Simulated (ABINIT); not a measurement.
GaP (F-43m), treated twice.

It takes space group F-43m (No. 216, cubic). The conventional cell has a = 5.450 Å, b = 5.450 Å, c = 5.450 Å, α = 90.00°, β = 90.00°, γ = 90.00°. Ga has 4 P at 2.36 Å nearest. Nearest to P lie 4 Ga at 2.36 Å. Farther neighbours are not listed.

```
Ga P
1.0
     0.00000    2.72525    2.72525
     2.72525    0.00000    2.72525
     2.72525    2.72525    0.00000
Ga P
1 1
Direct
  0.00000 0.00000 0.00000
  0.25000 0.25000 0.25000
```

The cell and positions come from the Crystallography Open Database and are kept as given unless a step says otherwise.

The first (ABINIT, G0W0 on PBE, norm-conserving files, 4×4×4 mesh, 312 bands, screening to 359.2 eV, Godby-Needs plasmon pole) moved the gap on the mesh from 1.65 eV to 2.30 eV.

**Question.** What gap does the second give (ABINIT, evGW0 on PBE, norm-conserving files, 4×4×4 mesh, 312 bands, screening to 359.2 eV, Godby-Needs plasmon pole, carried to self-consistency)?

2.40 eV, that is +0.10 eV from the first. Updating the levels in G widens the gap a little.

A denser mesh or path gives a starting gap of 1.59 eV: the GW mesh misses a band edge, so its gaps are not the fundamental one.

The 4×4×4 mesh is coarse for this cell, which bears on the long-range parts of exchange and screening.

Measured cost of this study's runs, whether or not they are used above (ABINIT, PBE, GaP, 2 atoms, cutoff 45 Ha), all on 8 MPI ranks of Arm Neoverse V1, shared host:

| run | k-mesh | bands | screening cutoff | frequencies | runs | wall time |
| --- | --- | --- | --- | --- | --- | --- |
| SCF | 6×6×6 | – | – | – | 1 | 10 s |
| states at fixed density | 4×4×4 | 320 | – | – | 1 | 56 s |
| screening | 4×4×4 | 312 | 13.2 Ha | plasmon pole | 1 | 3.3 min |
| G0W0 self-energy | 4×4×4 | 312 | 13.2 Ha | plasmon pole | 1 | 2 min |
| evGW0 self-energy, one cycle | 4×4×4 | 312 | 13.2 Ha | plasmon pole | 4 | 13 min each |

Each time is that of one step. Some steps read the files of earlier runs, which need not all be listed here.

[Paths, hosts, dates, memory and timing lines, banners, echoed tables and standing remarks are left out of the program output.]

[Logs are printed without paths, hosts, clocks, repeated set-up lines and the standing remarks that a program may print on its own settings, such as how far it seeks lower states.]

[Runs of the session that timed out or met a known fault of the program may be left out.]

[Hosts, paths, dates, database ids (printed as entryN), source tags and the programs' standing remarks are cut or masked in the printed files.]

[G0W0 gaps are taken among the corrected bands and points alone; a level outside them can change the order at an edge.]

[Where the unnamed code stands beside ABINIT at settings called matched, ABINIT's density can come from a denser mesh and the files from another edition; pairs whose starting gaps differed by over 0.03 eV were left out, so agreement reads better than it is.]
